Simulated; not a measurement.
# YWClO4 (C2/m): Cl_i (6-fold void), q = +1, part 2 of 2

Wanted: the geometry of Cl_i (6-fold void) at charge +1 in YWClO4 (C2/m), and the states that it brings. We take a cell of 56 host atoms with 1 Cl put in.

Plane-wave PAW DFT, PBEsol and r2SCAN; relaxation and single points of a defect supercell at fixed charge in a uniform background.

So far. Step 2 (Relaxation, PBEsol): Among the atoms that came to bonding distance: Cl18–Cl57 2.05 Å (from 2.59).

### Step 3. Levels and charges at this geometry

Level of this step: plane-wave PAW DFT, PBEsol; single point of a charged defect supercell on the structure relaxed with PBEsol; PAW set soft_1.

Defect states can disperse in a cell of this size, so the energy is taken again at a 2×2×2 shifted mesh, on the relaxed structure. This run also reports how far each state near the gap is spread.

The sampling is now a 2×2×2 shifted mesh.

Input file qp1.point/input.yaml:

```yaml
crystal:
  checkpoint: "../qp1.relax.run"
  host: checkpoint
total_charge: 1
basis:
  ecutwfc: 420
  xc_grid: 2
hamiltonian:
  xc: pbesol
  pseudopotentials: { kind: paw, paw: { folder: soft_1 }, xc_functional: pbe }
kpoints:
  mp_grid: { grid: [2, 2, 2], shift: [0.5, 0.5, 0.5] }
scf:
  occupations: { method: fermi_dirac, width: 0.01 }
  max_iter: 80
output:
  forces: true
  eigenvalues: true
  charged_corrections:
    epsilon: [[3.76, 0.0, 0.07], [0.0, 3.38, 0.0], [0.07, 0.0, 3.7]]
    static_epsilon: [[9.63, 0.0, -0.08], [0.0, 8.78, 0.0], [-0.08, 0.0, 8.85]]
    defect_position: [0.383192, 0.61277, 0.876004]
  eigenstates: { localisation: true }
  populations: true
  band_densities: [{ bands: [v1, v1] }, { bands: [c1, c1] }]
  write_density: true
  write_potential: true
  volumetric_format: npy
  elf: true
checkpoint:
  read: "../qp1.relax.run"
  write: "../qp1.point.run"
  compress: false
  write_wavefunctions: false
  write_every: 100000
```

Run with:

```
$ dft run input.yaml --threads 4 --pin off --max-ram 7536MiB --backend cpu --events-out ev --progress --plain --runs-dir out
```

Numbers of over 12 decimals in the logs are rounded to 6 here.

What it wrote:

```text
[...]
crystal.checkpoint: the structure is that of <dir>, a `relax` run, at its step 27: its result, under pbesol at a charge of 1 e; 57 atoms read, 0 with a starting moment; crystal.structure_sha256 for this input is
[...]
Crystal: 57 atoms, lattice volume = 962.033 Å³
Basis set: ecut = 420 eV, 18833 PW (Γ), exchange–correlation on 144×144×180 points (8 copies of the dense FFT grid, shifted against one another)
Bands: 284, of which v1, the nominal top of the filled ones, is band 227 counted from 1 (226 counted from 0)
Symmetry: 1 space group operations
[...]
k-points: 4 of 8 (time reversal used)
[...]
Stability of the state it starts from, as read at its close in the unpolarized treatment: not read negative (Ritz values of 1 − χ₀K, real part plus size of imaginary part, from 1.0 to 1.2, by its mixing steps under no symmetry)
[...]
iter 1 solved again at ethr=2.88e-7 eV; its pass at ethr=3.10e-3 eV (dr2=1.31e-3 eV) is discarded
[...]
SCF iter   6: F=-139986.486152 eV  HF=-139986.486152 eV  |F-HF|=2.87e-8  |Δ(HF+E_count)|=   4.41e-8  Δρ=2.42e-6  dr2=6.00e-8  ethr=2.20e-11  ⟨swp⟩=10.0  Hψ=6920  notcnv=0
SCF 1 converged in 6 iterations: F = -139986.486152 eV  dr2 = 6.00e-8
[...]
SCF converged after 6 iterations
Free energy (F): -139986.486152 eV
[...]
Internal energy: -139986.486152 eV  (E = F + TS)
E sigma→0 (E₀):  -139986.486152 eV
Fermi energy:    6.433263 eV
[...]
--- Forces (eV/Å), atoms counted from 1 ---
  atom   1  Y      0.00812645     0.00630408     0.00683511
  atom   2  Y      0.01686558    -0.00564222    -0.00136461
  [... 6 atoms left out ...]
  atom   9  W      0.00164626     0.01166509     0.00651204
  [... 6 atoms left out ...]
  atom  16  W     -0.00343414    -0.01795922    -0.00635454
  [... 1 atom left out ...]
  atom  18  Cl    -0.00981369     0.00632671    -0.00226781
  [... 3 atoms left out ...]
  atom  22  Cl    -0.00451398    -0.00530197     0.00100248
  [... 5 atoms left out ...]
  atom  28  O     -0.00792991     0.00117828    -0.00200511
  atom  29  O      0.00102023    -0.00705169     0.00431456
  [... 8 atoms left out ...]
  atom  38  O     -0.00941255    -0.01122875    -0.01380130
  [... 10 atoms left out ...]
  atom  49  O     -0.01014446    -0.01338178    -0.00090050
  [... 6 atoms left out ...]
  atom  56  O      0.01031247     0.02099691    -0.00604692
  atom  57  Cl     0.00662446    -0.00564294     0.00624949
  max |Σ_I F_I| component: 5.11e-5 eV/Å
[...]
F Makov-Payne    = n/a  (the rows are of the electrons' constant alone; dft place-levels tells what screens the charge)
[...]
--- Band table (eV) ---
[...]
[... further k-points left out ...]
--- Löwdin populations: 57 sites ---
  site symbol       q [e]
     0      Y      9.9174
     1      Y      9.9223
  [... 6 atoms left out ...]
     8      W     12.1703
  [... 6 atoms left out ...]
    15      W     12.1932
  [... 1 atom left out ...]
    17     Cl      6.8957
  [... 3 atoms left out ...]
    21     Cl      7.3406
  [... 5 atoms left out ...]
    27      O      6.5834
    28      O      6.5795
  [... 8 atoms left out ...]
    37      O      6.5657
  [... 10 atoms left out ...]
    48      O      6.5484
  [... 6 atoms left out ...]
    55      O      6.5299
    56     Cl      6.8969
  spilling = 0.004842 (of n_electrons = 454.000000)
--- Band densities, each state counted as filled ---
  window                                       electrons  max residual (eV)  cut levels
  bands: [v1, v1]                               2.000000             1.8e-9           0
  bands: [c1, c1]                               2.000000             1.0e-4           0
```

It took 89 s on 4 threads of Arm Neoverse V1, shared host; peak memory 4.9 GiB; 5.8 min of CPU time.

The column dr2 measures how far the density is from self-consistency, as an energy; F and HF (Harris–Foulkes) agree once it is small.

Under PBEsol at a 2×2×2 shifted mesh the largest force component on this structure is 0.03 eV/Å.

States next to the filling edge at the first k-point, on the run's own zero (eigenstates.tsv). The participation number counts the atoms that a state is spread over, of 57; bands count from 0.

```csv
spin,band,energy (eV),occupation,participation,largest share on,share
both,221,4.932,2.00,6.2,Cl22,0.31
both,222,4.958,2.00,9.2,Cl21,0.19
both,223,4.992,2.00,9.5,Cl19,0.23
both,224,5.038,2.00,5.3,Cl19,0.33
both,225,5.121,2.00,7.1,Cl21,0.21
both,226,5.397,2.00,4.7,Cl21,0.23
both,227,7.466,0.00,3.3,Cl18,0.39
both,228,8.908,0.00,19.5,W15,0.13
both,229,8.944,0.00,21.5,W16,0.11
both,230,9.022,0.00,22.8,W10,0.11
both,231,9.144,0.00,18.7,W11,0.16
```

Under PBEsol at the first k-point of a 2×2×2 shifted mesh, the highest filled state is spread over 5 of 57 atoms, and the lowest empty one, 2.07 eV above it, is spread over 3 of 57 atoms.

Löwdin populations of the atoms near the centre, and their excess over far atoms of the same element, which can also hold differences between inequivalent host sites (the log counts sites from 0):

```csv
atom,distance from the centre (Å),electrons,excess
Cl57,1.54,6.897,-0.440
O28,2.58,6.583,0.024
Cl22,2.58,7.341,0.004
O56,2.66,6.530,-0.029
O49,2.74,6.548,-0.011
O29,2.74,6.579,0.020
W16,2.97,12.193,0.022
W9,3.08,12.170,0.000
```

Smooth density of the highest filled band in the ac plane at fractional y = 0.613, through the centre, with atoms of Y and Cl and O within 0.45 Å of it.

Ten steps, logarithmic in the rise over the least value, from '0' (0.00 Å⁻³) to '9' (0.19 Å⁻³), each cell a mean:
```
0000000000000000000000000000
0000000000000000000000000000
0000000000000000000000000000
0000000000000000000000000000
0000000000000000000000000000
0000000000000000000000000000
0000000000000000000000000000
0000000000000000000100000000
0000000000000000000210001220
0000000000000000000000000110
1100000000000000000000001110
3321000000000000000000011101
5653000000000000000000000002
6886243100000000000000000014
6897886410000000000000000013
4556998520000000000000000002
1104776420000000000000000000
0001343210000000000000000000
0000011000000000000000000000
0000000000000000000000000000
0000000000000000000000000000
0000000000011100000000000000
0000000000001100000000000000
0000000000000000000000000000
```
Columns run along a (10.0 Å), rows up along c (12.5 Å). Atoms in or near the plane, at fractional coordinates: Y at (0.95, 0.06), Y at (0.95, 0.56), Cl at (0.12, 0.38), Cl at (0.12, 0.88), O at (0.63, 0.37), O at (0.68, 0.13), O at (0.68, 0.63), O at (0.42, 0.08), O at (0.41, 0.59).

Smooth density of the lowest empty band in the ac plane at fractional y = 0.613, through the centre, with atoms of Y and Cl and O within 0.45 Å of it.

Ten steps, logarithmic in the rise over the least value, from '_' (0.00 × 1e-2 Å⁻³) to '@' (2.81 × 1e-2 Å⁻³), each cell a mean:
```
__________________..::----::____..==**++==--..__________
__________________::==++**++::--++++@@%%##++--..________
__________________..++##%%%%**==%%##@@@@%%##++::________
________________..__--##@@@@@@**++%%++##%%##++::________
________________..::..==##@@@@%%**++**==****==..________
__________________::::..::++######**==++++--..__________
____________________....__..--======----++==..__________
________________________________..==####--..____________
______________________....______::==##**----::..________
________________..........______......__----::..____....
__________________....__________________........____..__
________________________________________________________
________________________________________________________
________________________________________________________
________________________________________________________
________________________________________________________
________________________________________________________
________________________________________________________
________________________________________________________
______....______________________________________________
______......________..::..______________________________
________....________..--::______________________________
____________________..====..________..__________________
________________________________..::--::::..____________
```
Columns run along a (10.0 Å), rows up along c (12.5 Å). Atoms in or near the plane, at fractional coordinates: Y at (0.95, 0.06), Y at (0.95, 0.56), Cl at (0.12, 0.38), Cl at (0.12, 0.88), O at (0.63, 0.37), O at (0.68, 0.13), O at (0.68, 0.63), O at (0.42, 0.08), O at (0.41, 0.59).

Valence density in the ac plane at fractional y = 0.613, through the centre, with atoms of Y and Cl and O within 0.45 Å of it. It is the smooth field of the valence electrons, not physical close to the nuclei.

Ten steps, logarithmic in the rise over the least value, from '0' (0.0 e/Å³) to '9' (6.3 e/Å³), each cell a mean:
```
3444321000011112332100001112
4566653100000013566420000012
4676664210011113677631000001
2566664211111112467642110001
1245543210112212368874222100
0112221100011111357885332210
1122111011111001246764322211
2344422123443211357875322322
4456543235788521257985324666
7444443235899742124654225788
7522221123577632111221124688
5321110001223221111000012355
3444321000000012343210001112
4566642100000013677521000012
4666664200000013688742000002
3566664210000012467653100001
1245543100000001357864221100
0112221100000001357875332210
0111110000000001246764322211
1233321112332101357875322332
4345432234676421247875324666
7434432235899741124553225788
7522211124688742101111114678
5322110001344421110000012355
```
Columns run along a (10.0 Å), rows up along c (12.5 Å). Atoms in or near the plane, at fractional coordinates: Y at (0.95, 0.06), Y at (0.95, 0.56), Cl at (0.12, 0.38), Cl at (0.12, 0.88), O at (0.63, 0.37), O at (0.68, 0.13), O at (0.68, 0.63), O at (0.42, 0.08), O at (0.41, 0.59).

### Step 4. Single point on the relaxed structure, r2SCAN

r2SCAN on the same structure is run to see how far the result rests on the functional, though not on the errors that semilocal functionals share; the sampling changes too, to one point at (¼, ¼, ¼), so differences hold both changes. This run also reports how far each state near the gap is spread.

The sampling is now one point at (¼, ¼, ¼).

qp1.r2scan/input.yaml, as its differences from qp1.point/input.yaml of step 3:

```diff
@@ -5,9 +5,9 @@
 basis:
-  ecutwfc: 420
+  ecutwfc: 500
   xc_grid: 2
 hamiltonian:
-  xc: pbesol
-  pseudopotentials: { kind: paw, paw: { folder: soft_1 }, xc_functional: pbe }
+  xc: r2scan
+  pseudopotentials: { kind: paw, paw: { folder: soft_1 } }
 kpoints:
-  mp_grid: { grid: [2, 2, 2], shift: [0.5, 0.5, 0.5] }
+  mp_grid: { grid: [1, 1, 1], shift: [0.25, 0.25, 0.25] }
 scf:
@@ -30,4 +30,3 @@
 checkpoint:
-  read: "../qp1.relax.run"
-  write: "../qp1.point.run"
+  write: "../qp1.r2scan.run"
   compress: false
```

What it wrote:

```text
[...]
Crystal: 57 atoms, lattice volume = 962.033 Å³
Basis set: ecut = 500 eV, 24433 PW (Γ), exchange–correlation on 150×160×192 points (8 copies of the dense FFT grid, shifted against one another)
Bands: 284, of which v1, the nominal top of the filled ones, is band 227 counted from 1 (226 counted from 0)
Symmetry: 1 space group operations
[...]
k-points: 1
[...]
SCF iter   1: F=—  HF=-142119.516699 eV  |F-HF|=—  |Δ(HF+E_count)|=         —  Δρ=9.19e-2  dr2=1.35e2  dr2_τ=9.77e0  ethr=3.10e-3  ⟨swp⟩=6.0  Hψ=947  notcnv=0  defer=36
[...]
SCF iter  13: F=-142091.140323 eV  HF=-142091.140323 eV  |F-HF|=2.02e-8  |Δ(HF+E_count)|=   1.80e-7  Δρ=2.50e-6  dr2=5.90e-8  dr2_τ=5.81e-9  ethr=2.20e-11  ⟨swp⟩=19.0  Hψ=2474  notcnv=0
SCF 1 converged in 13 iterations: F = -142091.140323 eV  dr2 = 5.90e-8
[...]
SCF converged after 13 iterations
[...]
atom  56  O      0.05106902     0.00094289     0.34245901
  atom  57  Cl     0.01988494    -0.15564820    -0.07411857
  max |Σ_I F_I| component: 1.81e-3 eV/Å
[...]
--- Band table (eV) ---
[...]
--- Löwdin populations: 57 sites ---
  site symbol       q [e]
     0      Y      9.7990
     1      Y      9.8047
  [... 6 atoms left out ...]
     8      W     12.0524
  [... 6 atoms left out ...]
    15      W     12.0739
  [... 1 atom left out ...]
    17     Cl      6.9040
  [... 3 atoms left out ...]
    21     Cl      7.3822
  [... 5 atoms left out ...]
    27      O      6.6334
    28      O      6.6290
  [... 8 atoms left out ...]
    37      O      6.6168
  [... 10 atoms left out ...]
    48      O      6.5956
  [... 6 atoms left out ...]
    55      O      6.5769
    56     Cl      6.9052
  spilling = 0.004790 (of n_electrons = 454.000000)
--- Band densities, each state counted as filled ---
  window                                       electrons  max residual (eV)  cut levels
  bands: [v1, v1]                               2.000000             1.6e-9           0
  bands: [c1, c1]                               2.000000             1.4e-4           0
[key lines of the parts left out:]
Free energy (F): -142091.140323 eV
Fermi energy:    6.303014 eV
```

Elapsed: 49 s, on 4 threads; peak memory 2.4 GiB.

Under r2SCAN at one point at (¼, ¼, ¼) the largest force component on this structure is 0.37 eV/Å, so it isn't at rest in these settings.

Under r2SCAN at one point at (¼, ¼, ¼), the highest filled state is spread over 5 of 57 atoms, and the lowest empty one, 2.36 eV above it, is spread over 3 of 57 atoms.

Smooth density of the highest filled band in the ac plane at fractional y = 0.613, through the centre, with atoms of Y and Cl and O within 0.45 Å of it.

Values in Å⁻³, 13 rows by 16 columns, each cell a mean:
```
0.00 0.00 0.00 0.00 0.00 0.00 0.00 0.00 0.00 0.00 0.00 0.00 0.00 0.00 0.00 0.00
0.00 0.00 0.00 0.00 0.00 0.00 0.00 0.00 0.00 0.00 0.00 0.00 0.00 0.00 0.00 0.00
0.00 0.00 0.00 0.00 0.00 0.00 0.00 0.00 0.00 0.00 0.00 0.00 0.00 0.00 0.00 0.00
0.00 0.00 0.00 0.00 0.00 0.00 0.00 0.00 0.00 0.00 0.00 0.00 0.00 0.00 0.00 0.00
0.00 0.00 0.00 0.00 0.00 0.00 0.00 0.00 0.00 0.00 0.00 0.00 0.00 0.00 0.00 0.00
0.00 0.00 0.00 0.00 0.00 0.00 0.00 0.00 0.00 0.00 0.00 0.00 0.00 0.00 0.00 0.00
0.01 0.01 0.00 0.00 0.00 0.00 0.00 0.00 0.00 0.00 0.00 0.00 0.00 0.00 0.00 0.00
0.07 0.11 0.03 0.03 0.00 0.00 0.00 0.00 0.00 0.00 0.00 0.00 0.00 0.00 0.00 0.01
0.02 0.02 0.11 0.10 0.01 0.00 0.00 0.00 0.00 0.00 0.00 0.00 0.00 0.00 0.00 0.00
0.00 0.00 0.01 0.01 0.00 0.00 0.00 0.00 0.00 0.00 0.00 0.00 0.00 0.00 0.00 0.00
0.00 0.00 0.00 0.00 0.00 0.00 0.00 0.00 0.00 0.00 0.00 0.00 0.00 0.00 0.00 0.00
0.00 0.00 0.00 0.00 0.00 0.00 0.00 0.00 0.00 0.00 0.00 0.00 0.00 0.00 0.00 0.00
0.00 0.00 0.00 0.00 0.00 0.00 0.00 0.00 0.00 0.00 0.00 0.00 0.00 0.00 0.00 0.00
```
Columns run along a (10.0 Å), rows up along c (12.5 Å). Atoms in or near the plane, at fractional coordinates: Y at (0.95, 0.06), Y at (0.95, 0.56), Cl at (0.12, 0.38), Cl at (0.12, 0.88), O at (0.63, 0.37), O at (0.68, 0.13), O at (0.68, 0.63), O at (0.42, 0.08), O at (0.41, 0.59).

From the caveats of place-levels on the PBEsol run of this state at a 2×2×2 shifted mesh, each cut to its opening words:

- charge +1: its alignment with the host at atomic sites is doubtful: a part of the defect, Cl at [0.2730, 0.9266, 0.5932], stands 3.14 Å off the defect's place or the [...]
- charge +1: its displacements don't fall off away from the defect: farther atoms stand 0.058 Å off the host's places

### Step 5. Results

| Property | Result |
| --- | --- |
| charge | +1 |
| total moment | none, the run has no spin polarisation |
| energy gained in the first finished relaxation of this state as set up | 2.52 eV, from the start as set up |
| largest displacement from the places given at the start (PBEsol) | 1.54 Å |
| neighbours of Cl57 (PBEsol) | Cl 2.05, O 2.54, O 2.89, O 3.04, O 3.07, W 3.10 Å |
| correction by place-levels, image charge and alignment (PBEsol) | 0.41 eV |
| highest filled state at the first k-point (PBEsol, 2×2×2 shifted mesh) | spread over 5 of 57 atoms |
| lowest empty state at the first k-point (PBEsol, 2×2×2 shifted mesh) | 2.07 eV above it, spread over 3 of 57 atoms |
| highest filled state at the first k-point (r2SCAN, one point at (¼, ¼, ¼)) | spread over 5 of 57 atoms |
| lowest empty state at the first k-point (r2SCAN, one point at (¼, ¼, ¼)) | 2.36 eV above it, spread over 3 of 57 atoms |

At charge +1 the cell relaxes by 2.52 eV from its start (a figure that depends in part on that start) in its first finished relaxation; after the last one (PBEsol) atoms stand up to 1.54 Å from the places given at the start; at the first k-point (PBEsol, 2×2×2 shifted mesh) the highest filled state is spread over 5 of 57 atoms and the lowest empty one lies 2.07 eV above it. place-levels (PBEsol) holds charge +1 at 0 μB, and puts (+1/0) at 0.67 eV above the valence top, with a gap of 3.19 eV. The energy fell by 2.517 eV from the randomly displaced start; against the sites as typed, Cl57 ends farthest off, by 1.54 Å, once the mean shift is taken out. Cl57 ends 1.54 Å from where it was put, so the defect's name tells the start alone. Against a neutral run at the same places, place-levels reads the difference in charge as narrow (1.63 Å where it is widest against the cell, wide from 1.66 Å); the carrier so read can be that of either run. Limits (PBEsol results): PBEsol makes the gap too small and tends to spread out bound carriers; spin–orbit coupling, which can matter with heavy atoms, is left out.

[Logs are printed without paths, hosts, clocks, repeated set-up lines and the standing remarks that a program may print on its own settings, such as how far it seeks lower states.]

[Hosts, paths, dates, database ids (printed as entryN), source tags and the programs' standing remarks are cut or masked in the printed files.]

[A defect's name tells the site on which it was built; relaxed atoms can leave that site.]

[For some hosts the program warned that the k-mesh of the response run may be too coarse for force constants and the static dielectric constant; such warnings are not shown here.]
